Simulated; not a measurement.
# K2RbCoF6 (Fm-3m): converging the G0W0 gap, part 2 of 2

Aim: see how the G0W0 gap of K2RbCoF6 (Fm-3m) on PBE moves with empty bands and screening cutoff, and what each rung costs.

G0W0 on PBE, plane waves, PAW; PAW set soft_1. Known limits of the many-body steps: not at the basis limit; no spin polarisation; d states lean on the start; no spin-orbit coupling; coarse k mesh.

So far. Step 4 (984 empty bands, screening to 180 eV): Against the run with 4×4×4 mesh, 457 empty bands, screening to 108 eV, PAW set soft_1 files, the gap moves by −0.24 eV.

In doubt: one-shot GW on d or f shells is unsure (steps 2, 3, 4, 5, 6, 7), so the values of those runs are not to be relied on.

### Step 5. Changing the k mesh: 2×2×2 mesh, 457 empty bands, screening to 108 eV, PAW set soft_1 files

A second mesh at equal bands and cutoff isolates the sampling error. Bands and cutoff differ from the step before, so it is read against an earlier run that matches them.

File input.yaml:

```yaml
crystal:
  lattice:
    - [0.0, 4.4773684629, 4.4773684629]
    - [4.4773684629, 0.0, 4.4773684629]
    - [4.4773684629, 4.4773684629, 0.0]
  atoms:
    - { symbol: K, position: [0.75, 0.75, 0.75] }
    - { symbol: K, position: [0.25, 0.25, 0.25] }
    - { symbol: Rb, position: [0.5, 0.5, 0.5] }
    - { symbol: Co, position: [0.0, 0.0, 0.0] }
    - { symbol: F, position: [0.791258, 0.208742, 0.208742] }
    - { symbol: F, position: [0.208742, 0.208742, 0.791258] }
    - { symbol: F, position: [0.208742, 0.791258, 0.791258] }
    - { symbol: F, position: [0.208742, 0.791258, 0.208742] }
    - { symbol: F, position: [0.791258, 0.208742, 0.791258] }
    - { symbol: F, position: [0.791258, 0.791258, 0.208742] }
kpoints:
  mp_grid: { grid: [2, 2, 2] }
hamiltonian:
  xc: pbe
  pseudopotentials: { kind: paw, paw: { folder: soft_1 } }
scf:
  occupations: { method: fixed }
gw:
  n_empty_bands: 457
  ecut_chi: 108
  qp_bands: [v3, c3]
  qp_kpoints: band_edges
  screening: { model: contour_deformation }
```

On the command line:

```bash
dft run input.yaml --threads 2 --pin off --max-ram 92160MiB --backend cuda --events-out ev --progress --plain --runs-dir out --devices 1 --max-vram 13GiB
```

Numbers of over 12 decimals in the logs are rounded to 6 here.

The log of the run:

```text
GPUs: using 1 of 1 available (devices: 1).
[...]
GPU FFT provider: cuFFT
GPU libraries: cuBLAS 13.8.2, cuFFT 12.4.0, cuSOLVER 12.3.4
Crystal: 10 atoms, lattice volume = 179.514 Å³
Basis set: ecut = 420 eV, 3479 PW (Γ)
Bands: 53, of which v1, the nominal top of the filled ones, is band 43 counted from 1 (42 counted from 0)
Symmetry: 48 space group operations
[...]
k-points: 3 of 8
[...]
2    42      3.8753   -42.2564     8.1085   -33.0412  0.7058     2.7262     2.7686  root
     2    43      3.8753   -42.2564     8.1085   -33.0412  0.7058     2.7262     2.7686  root
     2    44      5.4413   -23.3399    -6.0592   -31.9380  0.7303     8.1043     7.9802  root ?
     2    45      5.5086   -23.8277    -6.0779   -32.4750  0.7270     8.2082     8.0780  root ?
     2    46      9.5673    -5.9655    -3.0144   -10.1705  0.8589    10.7736    10.7579  root
[key lines of the parts left out:]
SCF converged after 13 iterations
Free energy (F): -16326.817388 eV
Fermi energy:    3.875347 eV
```

Wall time 11 s (1 × NVIDIA H100 80GB HBM3 (shared by 6 runs) with 2 threads of AMD EPYC 7R13 (Zen 3), shared host); peak memory 1.3 GiB; 7.6 s of CPU time.

This step gave:

```
bands summed                                 : 500
RPA ε∞ on this mesh (eigenvalues)            : 2.187, 2.187, 2.187
plane waves in the screening matrix          : 459
G0W0 gap on the mesh                         : 5.212 eV
k of the valence top                         : 0, -0.5, -0.5
k of the conduction bottom                   : 0, -0.5, -0.5
starting gap on the mesh                     : 1.566 eV
least direct G0W0 gap on the computed points : 5.212 eV
```

Against the run with 4×4×4 mesh, 457 empty bands, screening to 108 eV, PAW set soft_1 files, the gap moves by +0.010 eV.

### Step 6. Changing the frequency model: 4×4×4 mesh, 984 empty bands, screening to 180 eV, plasmon pole, PAW set soft_1 files

A plasmon pole stands in for the full frequency dependence of the screening; this run shows what that costs in accuracy. Bands and cutoff differ from the step before, so it is read against an earlier run that matches them.

Edit input.yaml of step 5 so:

```diff
@@ -17,3 +17,3 @@
 kpoints:
-  mp_grid: { grid: [2, 2, 2] }
+  mp_grid: { grid: [4, 4, 4] }
 hamiltonian:
@@ -24,6 +24,6 @@
 gw:
-  n_empty_bands: 457
-  ecut_chi: 108
+  n_empty_bands: 984
+  ecut_chi: 180.0
   qp_bands: [v3, c3]
   qp_kpoints: band_edges
-  screening: { model: contour_deformation }
+  screening: { model: godby_needs }
```

The log of the run:

```text
GPUs: using 1 of 1 available (devices: 1).
[...]
GPU FFT provider: cuFFT
GPU libraries: cuBLAS 13.8.2, cuFFT 12.4.0, cuSOLVER 12.3.4
Crystal: 10 atoms, lattice volume = 179.514 Å³
Basis set: ecut = 420 eV, 3479 PW (Γ)
Bands: 53, of which v1, the nominal top of the filled ones, is band 43 counted from 1 (42 counted from 0)
Symmetry: 48 space group operations
[...]
k-points: 8 of 64
[...]
1    42      3.8173   -42.0028     8.1016   -32.8129  0.7393     2.7203     2.7291  root
[...]
7    43      3.8769   -42.2403     8.1194   -33.0419  0.7388     2.7867     2.7979  root
     7    44      5.4594   -23.5086    -5.9756   -32.0728  0.7503     8.0872     8.0481  root
     7    45      5.6063   -24.1071    -5.9368   -32.6481  0.7484     8.2648     8.2104  root
     7    46      9.8817    -6.2024    -2.9866   -10.4484  0.8777    11.1474    11.1412  root
[key lines of the parts left out:]
SCF converged after 14 iterations
Free energy (F): -16326.823113 eV
Fermi energy:    3.876869 eV
```

Elapsed: 90 s, on 1 × NVIDIA H100 80GB HBM3 (shared by 6 runs) with 2 threads; peak memory 7.4 GiB.

This step gave:

| Property | Result |
| --- | --- |
| bands summed | 1027 |
| plasmon-pole fit frequency | 25.70 eV |
| RPA ε∞ on this mesh (eigenvalues) | 2.159, 2.159, 2.159 |
| plane waves in the screening matrix | 941 |
| G0W0 gap on the mesh | 5.226 eV |
| k of the valence top | 0, -0.5, -0.5 |
| k of the conduction bottom | 0, -0.5, -0.5 |
| starting gap on the mesh | 1.566 eV |
| least direct G0W0 gap on the computed points | 5.226 eV |

Against the run with 4×4×4 mesh, 984 empty bands, screening to 180 eV, PAW set soft_1 files, the gap moves by +0.27 eV.

### Step 7. Changing the files and raising the bands: 4×4×4 mesh, 1459 empty bands, screening to 234 eV, hard PAW files

Other atomic data (hard PAW) test the pseudisation: the cutoff goes from 420 to 1050 eV, with the same valence electrons. Bands and screening cutoff change too, so the step is no clean test of the files.

This step: G0W0 on PBE, plane waves, PAW.

Edit input.yaml of step 6 so:

```diff
@@ -20,3 +20,3 @@
   xc: pbe
-  pseudopotentials: { kind: paw, paw: { folder: soft_1 } }
+  pseudopotentials: { kind: paw, source: dft }
 scf:
@@ -24,6 +24,6 @@
 gw:
-  n_empty_bands: 984
-  ecut_chi: 180.0
+  n_empty_bands: 1459
+  ecut_chi: 234.0
   qp_bands: [v3, c3]
   qp_kpoints: band_edges
-  screening: { model: godby_needs }
+  screening: { model: contour_deformation }
```

The log of the run:

```text
GPUs: using 1 of 1 available (devices: 1).
[...]
GPU FFT provider: cuFFT
GPU libraries: cuBLAS 13.8.2, cuFFT 12.4.0, cuSOLVER 12.3.4
Crystal: 10 atoms, lattice volume = 179.514 Å³
Basis set: ecut = 1050 eV, 13803 PW (Γ)
Bands: 53, of which v1, the nominal top of the filled ones, is band 43 counted from 1 (42 counted from 0)
Symmetry: 48 space group operations
[...]
k-points: 8 of 64
[...]
7    42      3.8281   -42.0240     7.8891   -32.8275  0.6893     2.4183     2.5206  root ?
     7    43      3.8791   -42.2386     7.8851   -33.0314  0.6906     2.4623     2.5570  root
     7    44      5.4639   -23.5124    -6.5418   -32.0585  0.7184     7.5279     7.4681  root
     7    45      5.6103   -24.1107    -6.5128   -32.6328  0.7149     7.6831     7.6197  root
     7    46      9.8847    -6.1901    -3.1235   -10.4334  0.8576    11.0142    11.0045  root
[key lines of the parts left out:]
SCF converged after 12 iterations
Free energy (F): -16333.263608 eV
Fermi energy:    3.879092 eV
```

It took 3 min on 1 × NVIDIA H100 80GB HBM3 (shared by 6 runs) with 2 threads; peak memory 8.5 GiB; 4.9 min of CPU time.

Numbers from this step:

```
bands summed                                 : 1502
RPA ε∞ on this mesh (eigenvalues)            : 2.154, 2.154, 2.154
plane waves in the screening matrix          : 1459
G0W0 gap on the mesh                         : 4.889 eV
k of the valence top                         : 0, -0.5, -0.5
k of the conduction bottom                   : 0, -0.5, -0.5
starting gap on the mesh                     : 1.568 eV
least direct G0W0 gap on the computed points : 4.889 eV
```

Against the run with 4×4×4 mesh, 984 empty bands, screening to 180 eV, PAW set soft_1 files, the gap moves by −0.07 eV.

### Step 8. Convergence and cost

Times are wall times on 1 × NVIDIA H100 80GB HBM3 (shared by 6 runs) with 2 threads of AMD EPYC 7R13 (Zen 3), shared host, good to a factor of about two.

```
 mesh           files            frequency  bands summed  cutoff (eV)  start (eV)  G0W0 (eV)   time  host memory (GiB)
4×4×4  PAW set soft_1  contour deformation           204           54       1.566      6.071   11 s                1.3
4×4×4  PAW set soft_1  contour deformation           500          108       1.566      5.201   23 s                1.8
4×4×4  PAW set soft_1  contour deformation          1027          180       1.566      4.960   49 s                3.4
2×2×2  PAW set soft_1  contour deformation           500          108       1.566      5.212   11 s                1.3
4×4×4  PAW set soft_1         plasmon pole          1027          180       1.566      5.226   90 s                7.4
4×4×4        hard PAW  contour deformation          1502          234       1.568      4.889  3 min                8.5
```

The parts of the quasiparticle energy at the two band edges (eV; QP = start + Σx + Σc − Vxc):

| run | edge | start | Σx | Σc | Vxc | Z | QP |
| --- | --- | --- | --- | --- | --- | --- | --- |
| 204 bands | valence top | 3.88 | -42.24 | 7.70 | -33.04 | 0.72 | 2.38 |
| 204 bands | conduction bottom | 5.44 | -23.39 | -5.55 | -31.94 | 0.74 | 8.45 |
| 500 bands | valence top | 3.88 | -42.24 | 8.10 | -33.04 | 0.71 | 2.77 |
| 500 bands | conduction bottom | 5.44 | -23.39 | -6.02 | -31.94 | 0.73 | 7.98 |
| 1027 bands | valence top | 3.88 | -42.24 | 8.10 | -33.04 | 0.69 | 2.77 |
| 1027 bands | conduction bottom | 5.44 | -23.39 | -6.26 | -31.94 | 0.72 | 7.73 |

### Step 9. Results

* 204 bands, 54 eV: 6.071 eV
* 500 bands, 108 eV: 5.201 eV
* 1027 bands, 180 eV: 4.960 eV
* mesh and start: 4×4×4, PBE

**Reading.** From 204 to 1027 bands the gap moves by −1.11 eV while the time grows 4.3-fold. Σc changes by +0.40 eV at the valence top and −0.71 eV at the conduction bottom, so both edges matter. On the 2×2×2 mesh in place of 4×4×4 the gap differs by +0.01 eV, of which +0.0003 eV is already in the start. The plasmon-pole model gives +0.27 eV against contour deformation, 8 % of the correction, and saved no time in this program. With hard PAW files and 1502 bands the gap is 4.89 eV. The runs have no spin polarisation. For a closed low-spin shell that is the natural state; where a d or f shell is open it is a constraint, and the gap is then not the crystal's own. With d states at the gap, one-shot GW leans hard on its start. The many-body steps are scalar-relativistic: spin-orbit coupling is not in them.

[Paths, hosts, dates, memory and timing lines, banners, echoed tables and standing remarks are left out of the program output.]

[Logs are printed without paths, hosts, clocks, repeated set-up lines and the standing remarks that a program may print on its own settings, such as how far it seeks lower states.]

[Runs of the session that timed out or met a known fault of the program may be left out.]

[Cells called generated may have been cut or substituted from an entry of the Crystallography Open Database or the Materials Project.]

[Hosts, paths, dates, database ids (printed as entryN), source tags and the programs' standing remarks are cut or masked in the printed files.]
